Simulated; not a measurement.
**Charge state −1 of V_Zn in ZnO (P6_3mc)**

Aim: the structure, spin and electronic states of V_Zn in ZnO (P6_3mc) with charge −1. The model is a cell of 72 host atoms with 1 Zn taken out.

Main program and level: unnamed code; plane-wave PAW DFT, r2SCAN; relaxation and single points of a defect supercell at fixed charge in a uniform background.

## Step 1: Set-up

The cell holds 71 atoms: 35 Zn and 36 O. Its edges and angles: a = 9.705 Å, b = 9.705 Å, c = 10.424 Å, α = 90.0°, β = 90.0°, γ = 120.0°. It derives from ZnO (space group P6_3mc). Nearest the centre at fractional (0.444, 0.556, 0.500): O11 at 1.97 Å, O42 at 1.97 Å, O35 at 1.97 Å, O39 at 1.98 Å, Zn13 at 3.21 Å, Zn44 at 3.21 Å, Zn37 at 3.21 Å, Zn9 at 3.21 Å. The cell carries charge −1.

Structure file:

```xyz
71
Lattice="9.7047 0.0000 0.0000 -4.8523 8.4045 0.0000 0.0000 0.0000 10.4244" Properties=species:S:1:pos:R:3 pbc="T T T"
Zn    1.6174    0.9338    2.6083
Zn    0.0000    1.8677    0.0022
O     1.6174    0.9338    4.5862
O     0.0000    1.8677    1.9801
Zn    1.6174    0.9338    7.8205
Zn    0.0000    1.8677    5.2144
O     1.6174    0.9338    9.7984
O     0.0000    1.8677    7.1923
Zn    0.0000    3.7353    2.6083
Zn   -1.6174    4.6692    0.0022
O     0.0000    3.7353    4.5862
O    -1.6174    4.6692    1.9801
Zn    0.0000    3.7353    7.8205
Zn   -1.6174    4.6692    5.2144
O     0.0000    3.7353    9.7984
O    -1.6174    4.6692    7.1923
Zn   -1.6174    6.5368    2.6083
Zn   -3.2349    7.4707    0.0022
O    -1.6174    6.5368    4.5862
O    -3.2349    7.4707    1.9801
Zn   -1.6174    6.5368    7.8205
Zn   -3.2349    7.4707    5.2144
O    -1.6174    6.5368    9.7984
O    -3.2349    7.4707    7.1923
Zn    4.8523    0.9338    2.6083
Zn    3.2349    1.8677    0.0022
O     4.8523    0.9338    4.5862
O     3.2349    1.8677    1.9801
Zn    4.8523    0.9338    7.8205
Zn    3.2349    1.8677    5.2144
O     4.8523    0.9338    9.7984
O     3.2349    1.8677    7.1923
Zn    3.2349    3.7353    2.6083
Zn    1.6174    4.6692    0.0022
O     3.2349    3.7353    4.5862
O     1.6174    4.6692    1.9801
Zn    3.2349    3.7353    7.8205
O     3.2349    3.7353    9.7984
O     1.6174    4.6692    7.1923
Zn    1.6174    6.5368    2.6083
Zn    0.0000    7.4707    0.0022
O     1.6174    6.5368    4.5862
O     0.0000    7.4707    1.9801
Zn    1.6174    6.5368    7.8205
Zn    0.0000    7.4707    5.2144
O     1.6174    6.5368    9.7984
O     0.0000    7.4707    7.1923
Zn    8.0872    0.9338    2.6083
Zn    6.4698    1.8677    0.0022
O     8.0872    0.9338    4.5862
O     6.4698    1.8677    1.9801
Zn    8.0872    0.9338    7.8205
Zn    6.4698    1.8677    5.2144
O     8.0872    0.9338    9.7984
O     6.4698    1.8677    7.1923
Zn    6.4698    3.7353    2.6083
Zn    4.8523    4.6692    0.0022
O     6.4698    3.7353    4.5862
O     4.8523    4.6692    1.9801
Zn    6.4698    3.7353    7.8205
Zn    4.8523    4.6692    5.2144
O     6.4698    3.7353    9.7984
O     4.8523    4.6692    7.1923
Zn    4.8523    6.5368    2.6083
Zn    3.2349    7.4707    0.0022
O     4.8523    6.5368    4.5862
O     3.2349    7.4707    1.9801
Zn    4.8523    6.5368    7.8205
Zn    3.2349    7.4707    5.2144
O     4.8523    6.5368    9.7984
O     3.2349    7.4707    7.1923
```

Screening for the image-charge correction: ε∞ = (5.30, 5.30, 5.34), ε0 = (10.07, 10.07, 10.93), from a response run on this crystal (DFPT, PBEsol) at that run's own cell.

The cell's shortest repeat is 9.7 Å.

Spin is on, and the cell's moment is fixed at 1 μB.

## Step 2: Relaxing the atoms, r2SCAN

Each atom starts 0.05 Å or so off its site in a random direction: a symmetric start keeps its symmetry, and would miss off-centre moves and Jahn–Teller distortions. Forces are taken at one point at (¼, ¼, ¼). The cell holds 1 electron more than the neutral one, with a uniform background that keeps it neutral on the whole. The electron count is odd, so at least one spin is unpaired; this run locks the moment at 1 μB.

File qm1_M1.relax/input.yaml:

```yaml
crystal:
  lattice:
    - [3.23489549, 0.0, 0.0]
    - [-1.61744775, 2.80150168, 0.0]
    - [0.0, 0.0, 5.2122085]
  atoms:
    - { symbol: Zn, position: [0.66666667, 0.33333333, 0.50041752] }
    - { symbol: Zn, position: [0.33333333, 0.66666667, 0.00041752] }
    - { symbol: O, position: [0.66666667, 0.33333333, 0.87989248] }
    - { symbol: O, position: [0.33333333, 0.66666667, 0.37989248] }
  supercell: [3, 3, 2]
  defects: [{ vacancy: 37 }]
total_charge: -1
basis:
  ecutwfc: 500
  xc_grid: 2
hamiltonian:
  xc: r2scan
  pseudopotentials: { kind: paw, paw: { folder: soft_1 } }
kpoints:
  mp_grid: { grid: [1, 1, 1], shift: [0.25, 0.25, 0.25] }
magnetization:
  spin_polarized: true
  initial_magnetization: 1
  spin_locking: { lock_magnetization: hard }
scf:
  occupations: { method: fixed }
  max_iter: 60
output:
  forces: true
  charged_corrections: { epsilon: [5.3, 5.3, 5.34], static_epsilon: [10.07, 10.07, 10.93] }
relax:
  f_tol: 0.02
  max_steps: 80
  random_displacement: { amplitude: 0.05, seed: 973 }
checkpoint:
  write: "../qm1_M1.relax.run"
  compress: false
  write_wavefunctions: true
  write_every: 100000
```

On the command line:

```bash
$ dft run input.yaml --threads 4 --pin off --max-ram 15073MiB --backend cpu --events-out ev --progress --plain --runs-dir out
```

Numbers of over 12 decimals in the logs are rounded to 6 here.

Log:

```text
[... repeated set-up lines and file paths are left out, and long positions are rounded to six places ...]
Warning: This run holds its total moment fixed (magnetization.spin_locking.lock_magnetization: hard) and mixes its density by anderson or broyden (scf.mixing.algorithm, typed or taken by auto). [...]
Engine: dft, aarch64-unknown-linux-gnu
Pseudopotentials: kind: paw
Pseudopotential: Zn, paw, valence charge 12, recommended cutoff 500 eV (meta_gga), soft_1/Zn.paw
Pseudopotential: O, paw, valence charge 6, recommended cutoff 500 eV (meta_gga), soft_1/O.paw
Functional definition: r2SCAN
  parameter k0 = 0.174
  parameter k1 = 0.065
  parameter a1 = 4.9479
  exchange = r2scan_x(k0 = k0, k1 = k1, a1 = a1)
  correlation = r2scan_c
Crystal: 71 atoms, lattice volume = 850.248 Å³
Basis set: ecut = 500 eV, 21561 PW (Γ), exchange–correlation on 144×144×160 points (8 copies of the dense FFT grid, shifted against one another)
Bands: 390, of which v1, the nominal top of the filled ones, is band 319 counted from 1 (318 counted from 0)
Symmetry: 1 space group operations
k-points: 1
Non-local potential: Zn, projectors of the file, l = 0: 2, l = 1: 2, l = 2: 3, l = 3: 1
Non-local potential: O, projectors of the file, l = 0: 2, l = 1: 2, l = 2: 1
PAW form: soft (Blöchl's): semilocal exchange-correlation on the pseudo side does not see the compensation charge
PAW frozen core: Zn, regenerated for the run's functional (the file was generated under x = pbe(κ = 0.804, μ = 0.219515), c = pbe(β = 0.066725))
PAW frozen core: O, regenerated for the run's functional (the file was generated under x = pbe(κ = 0.804, μ = 0.219515), c = pbe(β = 0.066725))
PAW one-centre angular grid: Zn, 590 points (default); XC on 160 Gauss nodes
PAW one-centre angular grid: O, 302 points (default); XC on 160 Gauss nodes
Initial density: superposition of atomic densities (chi_scale 0.1, normalization cell, long waves kept (reshape's long-wave potential 0.39 eV rms))
Starting moments: Σ|m| = 1 μB on 71 of 71 sites
Initial wavefunctions: pseudopotential atomic-orbital guess
Functional: x = r2scan, c = r2scan; τ floored in thin density (d = 2e-4 eV/Å³)
SCF iter   1: F=—  HF=-136892.691279 eV  |F-HF|=—  |Δ(HF+E_count)|=         —  Δρ=6.11e-2 (↑5.76e-2 ↓6.11e-2)  dr2=6.26e1  dr2_τ=3.99e-1  dr2_m=4.11e-1  M=1.000 μB ∫|m|=1.096 μB  β_m=1.20  ethr=3.10e-3  ⟨swp⟩=5.0  Hψ=2854  notcnv=0  defer=136
preconditioner: auto → Resta (q_TF=auto, 2.600 Å⁻¹)  ε∞=5.8  [insulator: Δε(μ)=0.187 eV  Ē_g=14.699 eV  n_scr=242 (ndim 8)  ℏωp=32.1 eV  f_vac=0.007  ε∞_Penn≈5.8]
spin=Collinear: Resta preconditioning applied to the charge; magnetization (m = ρ↑ − ρ↓) channel mixes plain (no charge-response kernel on spin).
SCF iter   2: F=—  HF=-136879.948511 eV  |F-HF|=—  |Δ(HF+E_count)|=    1.27e1  Δρ=3.14e-2 (↑3.14e-2 ↓3.11e-2)  dr2=2.01e1  dr2_τ=9.06e-2  dr2_m=9.82e-3  M=1.000 μB ∫|m|=1.201 μB  β_m=1.20  ethr=3.10e-3  ⟨swp⟩=2.0  Hψ=1430  notcnv=0  defer=137  κ⁻¹=1.0e0(r=1)
SCF iter   3: F=—  HF=-136878.114218 eV  |F-HF|=—  |Δ(HF+E_count)|=    1.83e0  Δρ=1.74e-2 (↑9.11e-3 ↓1.74e-2)  dr2=4.62e0  dr2_τ=7.37e-2  dr2_m=4.51e-1  M=1.000 μB ∫|m|=1.273 μB  β_m=1.20  ethr=3.10e-3  ⟨swp⟩=2.0  Hψ=1227  notcnv=0  defer=137  κ⁻¹=8.1e-2(r=2)
SCF iter   4: F=—  HF=-136878.053922 eV  |F-HF|=—  |Δ(HF+E_count)|=   6.03e-2  Δρ=1.36e-2 (↑7.84e-3 ↓1.36e-2)  dr2=3.63e0  dr2_τ=3.33e-2  dr2_m=1.80e-1  M=1.000 μB ∫|m|=1.278 μB  β_m=1.20  ethr=7.25e-4  ⟨swp⟩=2.0  Hψ=1339  notcnv=0  defer=139  κ⁻¹=1.5e-2(r=3)
SCF iter   5: F=—  HF=-136877.865163 eV  |F-HF|=—  |Δ(HF+E_count)|=   1.89e-1  Δρ=9.97e-3 (↑6.07e-3 ↓9.97e-3)  dr2=1.61e0  dr2_τ=2.67e-2  dr2_m=1.72e-1  M=1.000 μB ∫|m|=1.252 μB  β_m=1.20  ethr=5.70e-4  ⟨swp⟩=2.0  Hψ=1328  notcnv=0  defer=139  κ⁻¹=1.4e-2(r=4)
SCF iter   6: F=—  HF=-136877.927215 eV  |F-HF|=—  |Δ(HF+E_count)|=   6.21e-2  Δρ=7.67e-3 (↑4.41e-3 ↓7.67e-3)  dr2=9.40e-1  dr2_τ=1.63e-2  dr2_m=9.08e-2  M=1.000 μB ∫|m|=1.259 μB  β_m=1.20  ethr=2.54e-4  ⟨swp⟩=2.0  Hψ=1226  notcnv=0  defer=139  κ⁻¹=1.4e-2(r=5)
SCF iter   7: F=—  HF=-136878.088177 eV  |F-HF|=—  |Δ(HF+E_count)|=   1.61e-1  Δρ=7.80e-3 (↑2.94e-3 ↓7.80e-3)  dr2=7.50e-1  dr2_τ=1.31e-2  dr2_m=9.80e-2  M=1.000 μB ∫|m|=1.266 μB  β_m=1.20  ethr=1.48e-4  ⟨swp⟩=2.0  Hψ=1227  notcnv=0  defer=139  κ⁻¹=1.9e-3(r=6)
SCF iter   8: F=—  HF=-136878.145341 eV  |F-HF|=—  |Δ(HF+E_count)|=   5.72e-2  Δρ=6.41e-3 (↑2.31e-3 ↓6.41e-3)  dr2=4.80e-1  dr2_τ=9.16e-3  dr2_m=6.99e-2  M=1.000 μB ∫|m|=1.260 μB  β_m=1.20  ethr=1.18e-4  ⟨swp⟩=2.0  Hψ=1224  notcnv=0  defer=139  κ⁻¹=1.5e-3(r=7)
SCF iter   9: F=—  HF=-136878.181247 eV  |F-HF|=—  |Δ(HF+E_count)|=   3.59e-2  Δρ=6.23e-3 (↑1.69e-3 ↓6.23e-3)  dr2=4.67e-1  dr2_τ=7.31e-3  dr2_m=6.82e-2  M=1.000 μB ∫|m|=1.254 μB  β_m=1.20  ethr=7.54e-5  ⟨swp⟩=2.0  Hψ=1143  notcnv=0  defer=139  κ⁻¹=5.9e-4(r=8)
SCF iter  10: F=—  HF=-136878.179068 eV  |F-HF|=—  |Δ(HF+E_count)|=   2.18e-3  Δρ=2.99e-3 (↑1.38e-3 ↓2.99e-3)  dr2=1.14e-1  dr2_τ=1.66e-3  dr2_m=1.34e-2  M=1.000 μB ∫|m|=1.248 μB  β_m=1.20  ethr=7.33e-5  ⟨swp⟩=2.0  Hψ=946  notcnv=0  defer=139  κ⁻¹=8.7e-4(r=8)
SCF iter  11: F=—  HF=-136878.181372 eV  |F-HF|=—  |Δ(HF+E_count)|=   2.30e-3  Δρ=1.82e-3 (↑9.04e-4 ↓1.82e-3)  dr2=4.60e-2  dr2_τ=5.90e-4  dr2_m=4.89e-3  M=1.000 μB ∫|m|=1.254 μB  β_m=1.20  ethr=1.78e-5  ⟨swp⟩=2.0  Hψ=1226  notcnv=0  defer=139  κ⁻¹=2.7e-3(r=8)
SCF iter  12: F=—  HF=-136878.169087 eV  |F-HF|=—  |Δ(HF+E_count)|=   1.23e-2  Δρ=5.15e-4 (↑3.01e-4 ↓5.15e-4)  dr2=3.16e-3  dr2_τ=3.62e-5  dr2_m=4.34e-4  M=1.000 μB ∫|m|=1.250 μB  β_m=1.20  ethr=7.21e-6  ⟨swp⟩=2.0  Hψ=1224  notcnv=0  defer=139  κ⁻¹=3.7e-4(r=8)
SCF iter  13: F=—  HF=-136878.171383 eV  |F-HF|=—  |Δ(HF+E_count)|=   2.30e-3  Δρ=3.21e-4 (↑2.62e-4 ↓3.21e-4)  dr2=1.30e-3  dr2_τ=1.40e-5  dr2_m=5.88e-5  M=1.000 μB ∫|m|=1.249 μB  β_m=1.20  ethr=4.96e-7  ⟨swp⟩=2.0  Hψ=1286  notcnv=0  defer=131  κ⁻¹=1.8e-4(r=8)
SCF iter  14: F=—  HF=-136878.173859 eV  |F-HF|=—  |Δ(HF+E_count)|=   2.48e-3  Δρ=3.89e-4 (↑1.62e-4 ↓3.89e-4)  dr2=1.95e-3  dr2_τ=2.73e-5  dr2_m=2.66e-4  M=1.000 μB ∫|m|=1.249 μB  β_m=1.20  ethr=2.05e-7  ⟨swp⟩=2.0  Hψ=1222  notcnv=0  defer=139  κ⁻¹=7.6e-5(r=8)
SCF iter  15: F=—  HF=-136878.174654 eV  |F-HF|=—  |Δ(HF+E_count)|=   7.95e-4  Δρ=3.74e-4 (↑6.22e-5 ↓3.74e-4)  dr2=1.65e-3  dr2_τ=2.45e-5  dr2_m=2.62e-4  M=1.000 μB ∫|m|=1.248 μB  β_m=1.20  ethr=2.05e-7  ⟨swp⟩=2.0  Hψ=1223  notcnv=0  defer=139  κ⁻¹=6.0e-5(r=8)
[...]
SCF iter   6: F=—  HF=-136879.711002 eV  |F-HF|=—  |Δ(HF+E_count)|=   3.76e-7  Δρ=1.37e-5 (↑5.56e-6 ↓1.37e-5)  dr2=2.96e-6  dr2_τ=4.71e-8  dr2_m=3.37e-7  M=1.000 μB ∫|m|=1.241 μB  β_m=1.20  ethr=4.34e-9  ⟨swp⟩=2.0  Hψ=958  notcnv=0  defer=130  κ⁻¹=1.8e-4(r=5)
SCF iter   7: F=—  HF=-136879.711002 eV  |F-HF|=—  |Δ(HF+E_count)|=   8.33e-8  Δρ=6.44e-6 (↑4.08e-6 ↓6.44e-6)  dr2=1.10e-6  dr2_τ=1.32e-8  dr2_m=6.50e-8  M=1.000 μB ∫|m|=1.241 μB  β_m=1.20  ethr=4.64e-10  ⟨swp⟩=2.0  Hψ=1222  notcnv=0  defer=130  κ⁻¹=1.8e-4(r=6)
SCF iter   8: F=—  HF=-136879.711002 eV  |F-HF|=—  |Δ(HF+E_count)|=   1.21e-7  Δρ=5.80e-6 (↑2.52e-6 ↓5.80e-6)  dr2=7.17e-7  dr2_τ=7.37e-9  dr2_m=4.97e-8  M=1.000 μB ∫|m|=1.241 μB  β_m=1.20  ethr=1.73e-10  ⟨swp⟩=2.0  Hψ=1223  notcnv=0  defer=130  κ⁻¹=7.8e-5(r=7)
SCF iter   9: F=—  HF=-136879.711002 eV  |F-HF|=—  |Δ(HF+E_count)|=   5.12e-9  Δρ=3.34e-6 (↑1.96e-6 ↓3.34e-6)  dr2=3.07e-7  dr2_τ=3.00e-9  dr2_m=1.86e-8  M=1.000 μB ∫|m|=1.241 μB  β_m=1.20  ethr=1.13e-10  ⟨swp⟩=2.0  Hψ=1225  notcnv=0  defer=130  κ⁻¹=5.5e-5(r=8)
SCF iter  10: F=—  HF=-136879.711002 eV  |F-HF|=—  |Δ(HF+E_count)|=  1.16e-10  Δρ=2.51e-6 (↑9.59e-7 ↓2.51e-6)  dr2=9.93e-8  dr2_τ=1.55e-9  dr2_m=1.05e-8  M=1.000 μB ∫|m|=1.241 μB  β_m=1.20  ethr=1.57e-11  ⟨swp⟩=2.0  Hψ=2023  notcnv=0  κ⁻¹=1.3e-4(r=8)
SCF iter  11: F=-136879.711002 eV  HF=-136879.711002 eV  |F-HF|=6.08e-9  |Δ(HF+E_count)|=   4.19e-9  Δρ=6.58e-7 (↑5.84e-7 ↓6.58e-7)  dr2=9.43e-9  dr2_τ=1.14e-10  dr2_m=3.35e-10  M=1.000 μB ∫|m|=1.241 μB  ethr=1.56e-11  ⟨swp⟩=3.0  Hψ=2000  notcnv=0
SCF 7 converged in 11 iterations: F = -136879.711002 eV  dr2 = 9.43e-9
relax step   7: F+E_penalty+E_count = -136879.71100240 eV  Δ(F+E_penalty+E_count) = -3.582e-4 eV  max|allowed force component| = 3.489e-3 eV/Å  Δτ_max = 0.0047 Å  (11 SCF iters, accepted)
NSCF: frozen V_eff on 1 k-points
the band table was solved once a step of the walk had ended and its energy, with any forces and stress, was formed, with the checks that follow a solve (3011 applications of the Hamiltonian). They found nothing against the state; [...]
iter 1 solved again at ethr=1.46e-12 eV; its pass at ethr=3.10e-3 eV (dr2=9.31e-9 eV) is discarded
SCF iter   1: F=—  HF=-136879.711002 eV  |F-HF|=—  |Δ(HF+E_count)|=         —  Δρ=6.58e-7 (↑5.84e-7 ↓6.58e-7)  dr2=9.42e-9  dr2_τ=1.14e-10  dr2_m=3.35e-10  M=1.000 μB ∫|m|=1.241 μB  β_m=1.20  ethr=1.46e-12  ⟨swp⟩=2.0  Hψ=2802  notcnv=0
SCF iter   2: F=-136879.711002 eV  HF=-136879.711002 eV  |F-HF|=2.44e-9  |Δ(HF+E_count)|=   3.81e-9  Δρ=5.39e-7 (↑4.40e-7 ↓5.39e-7)  dr2=7.47e-9  dr2_τ=4.48e-11  dr2_m=9.92e-11  M=1.000 μB ∫|m|=1.241 μB  ethr=1.46e-12  ⟨swp⟩=2.0  Hψ=1415  notcnv=0
SCF 8 converged in 2 iterations: F = -136879.711002 eV  dr2 = 7.47e-9
NSCF: frozen V_eff on 1 k-points
the band table was solved once a step of the walk had ended and its energy, with any forces and stress, was formed, with the checks that follow a solve (2202 applications of the Hamiltonian). They found nothing against the state; [...]
SCF converged after 2 iterations
Stability not checked: this state was not tested for a lower state beside it, because the mixer in use, unlike msr1, does not test its closes by its own steps (another_mixer; see scf.mixing.algorithm and scf.lower_state_search)
Magnetization: 1.0000 μB (319.0000 up, 318.0000 down)
Absolute magnetization: 1.2460 μB (∫|ρ↑−ρ↓|, with the PAW one-centre terms)
Spin contamination: 0.0047 ħ² per cell (⟨S²⟩ above its minimum at these occupations)
Per-site moments (μB) at R_I (Å): [(0.000715209, 0.810426), (0.000323047, 0.805016), (0.00967728, 0.809593), [... 68 left out ...]
Free energy (F): -136879.711002 eV
Harris-Foulkes:  -136879.711002 eV  (|F-HF|=2.44e-9)
Internal energy: -136879.711002 eV  (E = F + TS)
E sigma→0 (E₀):  -136879.711002 eV
Fermi energy:    6.586390 (↑ 6.521257, ↓ 6.586390) eV
--- Per-component energies (eV) ---
  E_band       = 637.401103
  E_kinetic    = 11201.393401
  E_local      = -79832.205561  (includes V_loc(G=0)·N_el)
  E_nonlocal   = 30984.275110
  E_hartree    = 30215.618141
  E_xc         = -4982.865621
  E_vxc        = -5447.181372  (∫ρ·V_xc dr)
  E_paw        = -73085.528044  (= ΣΔE_a)
  E_vpaw       = -17022.506371  (= ΣTr[D̂ρ^β])
  E_aug_tail   = 0.011707  (compensation charges beyond the density's cutoff)
  E_vtau       = 322.378963  (kinetic-family band-sum trace: ∫τ·v_τ [+ j·A + Jᵃ·Aᵃ] dr)
  E_ewald      = -51372.868665
  E_core_change = -7.541471  (= ΣΔE_core)
  E_smearing   = -0.000000  (= −TS)
  E_closure    = 0.000000  (closes the sum)
  E_deformation_potential = -13.852491  (in the stress; not in F)
  Σ components = -136879.711002   (vs F -136879.711002, Δ=0.00e0)
--- Forces (eV/Å), atoms counted from 1 ---
  atom   1  Zn     0.00001376    -0.00026368     0.00047478
  atom   2  Zn    -0.00020494    -0.00164533    -0.00023095
  [... 6 atoms left out ...]
  atom   9  Zn     0.00010975     0.00019693    -0.00126310
  [... 1 atom left out ...]
  atom  11  O     -0.00047834    -0.00030170     0.00173816
  [... 1 atom left out ...]
  atom  13  Zn     0.00210414     0.00158107     0.00058085
  [... 19 atoms left out ...]
  atom  33  Zn    -0.00124346     0.00041140    -0.00091729
  [... 1 atom left out ...]
  atom  35  O      0.00102656    -0.00047474     0.00069463
  [... 1 atom left out ...]
  atom  37  Zn    -0.00216063     0.00114961     0.00060560
  [... 1 atom left out ...]
  atom  39  O      0.00002896     0.00083350     0.00025970
  atom  40  Zn     0.00018087    -0.00150692    -0.00124861
  [... 1 atom left out ...]
  atom  42  O      0.00046360     0.00107024     0.00103446
  [... 1 atom left out ...]
  atom  44  Zn    -0.00001910    -0.00345197     0.00077434
  [... 27 atoms left out ...]
  max |Σ_I F_I| component: 3.22e-3 eV/Å
--- Charged-cell corrections in eV (Makov–Payne, q = -1.000 e, ε = [10.070, 10.070, 10.930]) ---
  F (periodic)     = -136879.711002  (uncorrected; the corrections below are reported, never added to it)
  E_corr1          = +0.209311  (monopole, q²α_M/2ε̄L, of the cell on which ε is isotropic)
  F Makov-Payne    = -136879.501691  (F + E_corr1; no measured alignment; for a localised charge, not one spread in a band: unchecked)
  no potential alignment in this run, which stands beside a crystal: run the host's input off dft write-host-input, and read the two finished runs by dft place-levels (neither reads a slab, a wire or a sheet, whose cell leaves a vacuum)
--- Band table (eV) ---
  k-point 0 ↑: bands = ["-12.4369", "-12.3445", "-12.2727", "-12.2415", [... 382 left out ...] "17.3580", "17.4676", "17.5015", "17.6170"]
  k-point 0 ↓: bands = ["-12.4181", "-12.3180", "-12.2486", "-12.2229", [... 382 left out ...] "17.3699", "17.4685", "17.5038", "17.6244"]
--- Relaxed structure (7 steps of the walk, 7 accepted, 0 SCFs on fresh bases) ---
  F+E_penalty+E_count = -136879.71100240 eV   max|allowed force component| = 3.489e-3 eV/Å
  atoms:
    - { symbol: Zn, position: [0.221717, 0.111118, 0.251137] }
    - { symbol: Zn, position: [0.110002, 0.222233, 0.000590] }
    [... 6 atoms left out ...]
    - { symbol: Zn, position: [0.226179, 0.446308, 0.251708] }
    [... 1 atom left out ...]
    - { symbol: O, position: [0.201189, 0.434100, 0.433093] }
    [... 1 atom left out ...]
    - { symbol: Zn, position: [0.224087, 0.444775, 0.746028] }
    [... 19 atoms left out ...]
    - { symbol: Zn, position: [0.552842, 0.445729, 0.250995] }
    [... 1 atom left out ...]
    - { symbol: O, position: [0.565277, 0.433270, 0.433214] }
    [... 1 atom left out ...]
    - { symbol: Zn, position: [0.554092, 0.444603, 0.746472] }
    [... 1 atom left out ...]
    - { symbol: O, position: [0.444160, 0.554639, 0.711890] }
    - { symbol: Zn, position: [0.552445, 0.772551, 0.251671] }
    [... 1 atom left out ...]
    - { symbol: O, position: [0.564538, 0.797558, 0.433100] }
    [... 1 atom left out ...]
    - { symbol: Zn, position: [0.553972, 0.774705, 0.746004] }
    [... 27 atoms left out ...]
```

It took 9.4 min on 4 threads of Arm Neoverse V2, shared host; peak memory 4.9 GiB; 37 min of CPU time.

Step by step:

| step | energy less that of the first step (eV) | largest force component (eV/Å) |
| --- | --- | --- |
| 1 | 0.0000 | 1.2643 |
| 2 | -0.9422 | 0.8512 |
| 3 | -1.5240 | 0.1310 |
| 4 | -1.5313 | 0.1662 |
| 5 | -1.5350 | 0.0760 |
| 6 | -1.5360 | 0.0403 |
| 7 | -1.5364 | 0.0035 |

The atoms that moved most (Å, from the sites as typed, ahead of the random displacement, the mean shift of all atoms taken out):

| atom | dx | dy | dz | length |
| --- | --- | --- | --- | --- |
| O39 | 0.005 | -0.002 | 0.225 | 0.225 |
| O35 | 0.152 | -0.089 | -0.074 | 0.191 |
| O42 | -0.005 | 0.171 | -0.075 | 0.187 |
| O11 | -0.150 | -0.082 | -0.075 | 0.187 |
| Zn34 | -0.003 | 0.002 | -0.112 | 0.112 |
| O36 | 0.008 | -0.004 | -0.075 | 0.076 |
| Zn13 | 0.020 | 0.008 | -0.047 | 0.052 |
| Zn44 | 0.003 | -0.021 | -0.047 | 0.052 |

The largest force component ends at 0.0035 eV/Å, within the tolerance of 0.02 eV/Å. The energy fell by 1.54 eV, counted from the randomly displaced start.

The atoms nearest to the centre after the run:

| atom | distance (Å) |
| --- | --- |
| O42 | 2.151 |
| O35 | 2.159 |
| O11 | 2.161 |
| O39 | 2.207 |
| Zn44 | 3.156 |
| Zn13 | 3.162 |
| Zn37 | 3.167 |
| Zn40 | 3.168 |
| Zn9 | 3.174 |
| Zn33 | 3.180 |
| Zn69 | 3.192 |
| Zn45 | 3.192 |
| Zn14 | 3.198 |
| Zn61 | 3.201 |
| Zn6 | 3.205 |
| Zn30 | 3.208 |

(Continued in part 2 of 2.)

[Logs are printed without paths, hosts, clocks, repeated set-up lines and the standing remarks that a program may print on its own settings, such as how far it seeks lower states.]

[Hosts, paths, dates, database ids (printed as entryN), source tags and the programs' standing remarks are cut or masked in the printed files.]

[A defect's name tells the site on which it was built; relaxed atoms can leave that site.]

[For some hosts the program warned that the k-mesh of the response run may be too coarse for force constants and the static dielectric constant; such warnings are not shown here.]
